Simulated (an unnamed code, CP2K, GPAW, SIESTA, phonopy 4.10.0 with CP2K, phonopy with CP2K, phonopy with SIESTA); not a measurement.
# GaN (P6_3mc): zone-centre modes from displaced atoms, part 4 of 4

Is this structure of GaN (P6_3mc) stable at the zone centre, and do the programs agree?

unnamed code; DFT PBE, scalar-relativistic, plane waves, PAW (first level; the others are named where they enter).

So far, highest optical zone-centre mode (no LO-TO term) (cm⁻¹): step 5 (linear response in the unnamed code, PBE) 656; step 9 (force constants by phonopy, CP2K PBE DZVP-MOLOPT-SR-GTH) 668; step 13 (from forces to phonons, SIESTA PBE DZP) 659.

The database entry behind the starting cell differs from later determinations by our own check (about 0.3 % short, ideal inner coordinate), so it need not match the best structure at ambient conditions.

## 17. From forces to phonons, CP2K GFN1-xTB

Level of this step: GFN1-xTB tight binding, periodic (phonopy 4.10.0 with CP2K).

Input file phonons.py:

```python
import numpy as np
import phonopy

ph = phonopy.load('phonopy_disp.yaml', produce_fc=False, is_nac=False)
f = np.load('forces.npy')
ph.forces = f - f.mean(axis=1, keepdims=True)
ph.produce_force_constants()
ph.symmetrize_force_constants()
ph.run_qpoints([[0, 0, 0]])
print('THz', np.round(ph.qpoints.frequencies[0], 3))
ph.set_irreps([0, 0, 0], degeneracy_tolerance=0.05)
ph.show_irreps()
```

Command:

```bash
$ python phonons.py
```

The program printed:

```text
THz [ 0.     0.     0.     0.471  0.471  7.796 14.406 14.406 14.755 14.755
 15.408 16.147]

-------------------------------
  Irreducible representations
-------------------------------
q-point: [0. 0. 0.]
Point group: 6mm
Point group at q-point: 6mm

Original rotation matrices:

     1         2         3         4         5         6
 --------  --------  --------  --------  --------  --------
  1  0  0   1 -1  0   0 -1  0  -1  0  0  -1  1  0   0  1  0
  0  1  0   1  0  0   1 -1  0   0 -1  0  -1  0  0  -1  1  0
  0  0  1   0  0  1   0  0  1   0  0  1   0  0  1   0  0  1

     7         8         9        10        11        12
 --------  --------  --------  --------  --------  --------
[...]
Transformation matrix:

 1.000  0.000  0.000
 0.000  1.000  0.000
 0.000  0.000  1.000

Rotation matrices after transformation matrix:

     E        C6        C3        C2        C3        C6
 --------  --------  --------  --------  --------  --------
[...]
sgd       sgv       sgd       sgv       sgd       sgv
 --------  --------  --------  --------  --------  --------
[...]
1  0  0   1 -1  0   0 -1  0  -1  0  0  -1  1  0   0  1  0
  0  0  1   0  0  1   0  0  1   0  0  1   0  0  1   0  0  1

Character table:

  1 (  -0.000): Not found. Try adjusting tolerance value in IRREPS.
    ( 3,   0.0) ( 2,   0.0) ( 0,   0.0) ( 1, 180.0) ( 0,   0.0) ( 2,   0.0)
    ( 1,   0.0) ( 1,   0.0) ( 1,   0.0) ( 1,   0.0) ( 1,   0.0) ( 1,   0.0)

  4 (   0.471): E2
    ( 2,   0.0) ( 1, 180.0) ( 1, 180.0) ( 2,   0.0) ( 1, 180.0) ( 1, 180.0)
[...]
6 (   7.796): B1
[...]
7 (  14.406): E2
[...]
9 (  14.755): E1
[...]
11 (  15.408): A1
[...]
12 (  16.147): B1
    ( 1,   0.0) ( 1, 180.0) ( 1,   0.0) ( 1, 180.0) ( 1,   0.0) ( 1, 180.0)
    ( 1, 180.0) ( 1,   0.0) ( 1, 180.0) ( 1,   0.0) ( 1, 180.0) ( 1,   0.0)
```

Numbers from this step:

```
highest optical zone-centre mode (no LO-TO term) : 538.6 cm⁻¹
lowest optical zone-centre mode                  : 15.71 cm⁻¹
```

No LO-TO term; unit eigenvectors of the mass-weighted matrix. The modes at Γ (shares of kinetic energy by element, %):

| mode | frequency (cm⁻¹) | Ga % | N % |
| --- | --- | --- | --- |
| 1 | 0.0 | 83 | 17 |
| 2 | 0.0 | 83 | 17 |
| 3 | 0.0 | 83 | 17 |
| 4 | 15.7 | 83 | 17 |
| 5 | 15.7 | 83 | 17 |
| 6 | 260.1 | 95 | 5 |
| 7 | 480.5 | 17 | 83 |
| 8 | 480.5 | 17 | 83 |
| 9 | 492.2 | 17 | 83 |
| 10 | 492.2 | 17 | 83 |
| 11 | 513.9 | 17 | 83 |
| 12 | 538.6 | 5 | 95 |

Displacements in mode 5 (15.7 cm⁻¹), the largest set to 1:
```
Ga1  0.51 -0.98  0.00
Ga2 -0.51  0.98  0.00
N3  -0.53  1.00  0.00
N4   0.53 -1.00  0.00
```

Displacements in mode 9 (492.2 cm⁻¹), the largest set to 1:
```
Ga1  0.00 -0.20  0.00
Ga2  0.00 -0.20  0.00
N3   0.00  1.00  0.00
N4   0.00  1.00  0.00
```

The highest optical mode goes from 656 cm⁻¹ in the first level to 539 cm⁻¹ in the same cell, which was relaxed with PBE and not with GFN1-xTB.

## 18. The two compared: unnamed-code PBE and CP2K GFN1-xTB

Modes are paired by rank here, not by symmetry.

Worked out from the results:

| Quantity | Value |
| --- | --- |
| root-mean-square difference | 75.72 cm⁻¹ |
| largest difference | 120.5 cm⁻¹ |

Mode numbers are those of the first run; the acoustic modes at Γ are left out. Frequencies side by side, by row:

| q (reciprocal lattice) | mode | unnamed-code PBE (cm⁻¹) | CP2K GFN1-xTB (cm⁻¹) |
| --- | --- | --- | --- |
| 0 0 0 | 4 | 136.2 | 15.71 |
| 0 0 0 | 5 | 136.2 | 15.71 |
| 0 0 0 | 6 | 319.1 | 260.1 |
| 0 0 0 | 7 | 501.1 | 480.5 |
| 0 0 0 | 8 | 524.2 | 480.5 |
| 0 0 0 | 9 | 524.2 | 492.2 |
| 0 0 0 | 10 | 531.7 | 492.2 |
| 0 0 0 | 11 | 531.7 | 513.9 |
| 0 0 0 | 12 | 656.2 | 538.6 |

The largest difference on the solved modes is 120.5 cm⁻¹, 18 % of the first level's highest frequency, between 136 and 16 cm⁻¹ as paired by rank.

## 19. The ladder

Results are set side by side.

Optical modes at the zone centre, no LO-TO term. Levels:

| level | volume (Å³/atom) | highest (cm⁻¹) | median (cm⁻¹) | lowest optical (cm⁻¹) | imaginary modes | CPU time (s) |
| --- | --- | --- | --- | --- | --- | --- |
| unnamed-code PBE | 11.76 | 656.2 | 524.2 | 136.2 | 0 | 137.4 |
| CP2K PBE DZVP-MOLOPT-SR-GTH 1200 | 11.76 | 667.8 | 534 | 131.7 | 0 | – |
| SIESTA PBE DZP | 11.76 | 658.6 | 543.4 | 139.5 | 0 | – |
| CP2K GFN1-xTB | 11.76 | 538.6 | 480.5 | 15.7 | 0 | – |

The highest mode spans 538.6 to 667.8 cm⁻¹ over the rows.

## 20. What came out

```yaml
space_group_after_relaxation: P6_3mc
volume_per_atom: 11.8 Å³
gap_on_the_k_mesh: 1.71 eV
highest_and_lowest_optical_mode_dft_pbe: 656 and 136 cm⁻¹
highest_and_lowest_optical_mode_cp2k_pbe_dzvp_molopt_sr_gth_1200: 668 and 132 cm⁻¹
highest_and_lowest_optical_mode_siesta_pbe_dzp: 659 and 140 cm⁻¹
highest_and_lowest_optical_mode_cp2k_gfn1_xtb: 539 and 16 cm⁻¹
highest_optical_zone_centre_mode_no_lo_to_term_first_level: 656.2 cm⁻¹
```

In words: With unnamed-code PBE the optical modes of GaN at the zone centre run from 136 to 656 cm⁻¹, so it is stable at Γ. Without the LO-TO term the highest polar mode is the transverse one. In the first level's cell, CP2K PBE DZVP-MOLOPT-SR-GTH 1200 misses unnamed-code PBE by 1.4 %, and CP2K GFN1-xTB, the farthest, misses it by 12 % of its highest frequency (root mean square). Of the further levels CP2K PBE DZVP-MOLOPT-SR-GTH 1200 and SIESTA PBE DZP stand closest, 1.6 % apart by the same measure. The unnamed code's log warns that its response is not converged in the k mesh. Where modes are paired by rank, a crossing of modes can hide larger changes than these shares show. No phonons were obtained from GPAW PBE dzp. No row of the table has an imaginary mode at the zone centre; other wavevectors were not solved. No LO-TO term was added to the displaced-cell results, so polar modes near Γ lack their splitting. Fitted and semiempirical models are trusted only near the systems that they were fitted to. These are harmonic frequencies at zero temperature: anharmonic shifts and linewidths and thermal expansion are left out. The unnamed code's log warns that force constants on this k mesh are to be taken as unconverged.

Computed beside measured:

```
                 quantity  measured              PBE
   lattice constant a (Å)     3.189   3.218 (+0.9 %)
   lattice constant c (Å)     5.186   5.243 (+1.1 %)
band gap (least gap) (eV)      3.51  1.71 (-1.80 eV)
```

Measured values from arxiv:1710.05670 (2017) and arxiv:1708.04036 (2017).

**Verdict.** The lattice constant a is off by +0.9 %: fair agreement. The lattice constant c is off by +1.1 %: fair agreement. The band gap is off by -1.80 eV: a clear miss. Local and semilocal functionals usually give gaps below the measured ones. Zero-point and thermal motion shift the measured gap. The grades are ours: good and fair within 0.7 and 1.5 % for the lattice constant a and 0.8 and 2 % for the lattice constant c. Zero-point motion and thermal expansion are not in the computed lattice constants. As a rule both would widen the computed cell, so the excess over experiment is if anything larger than shown. Limits of convergence are named above.

Wall times in the study that this comes from, which may hold more runs than are used here (GaN, 4 atoms), all on 4 threads of Intel Xeon Platinum 8488C (Sapphire Rapids), shared host:

| program | run | level | k-mesh | cutoff | basis | supercell | runs | wall time |
| --- | --- | --- | --- | --- | --- | --- | --- | --- |
| unnamed code | SCF | PBE | 6×6×4 | 420 eV | – | – | 1 | 6.7 s |
| unnamed code | cell relaxation | PBE | 9×9×6 | 420 eV | – | – | 2 | 2 to 7.7 s each |
| unnamed code | DFPT phonons | PBE | 9×9×6 | 420 eV | – | – | 1 | 38 s |

[Host names and launcher messages were left out of these logs when they were recorded.]

[Logs are printed without paths, hosts, clocks, repeated set-up lines and the standing remarks that a program may print on its own settings, such as how far it seeks lower states.]

[Hosts, paths, dates, database ids (printed as entryN), source tags and the programs' standing remarks are cut or masked in the printed files.]
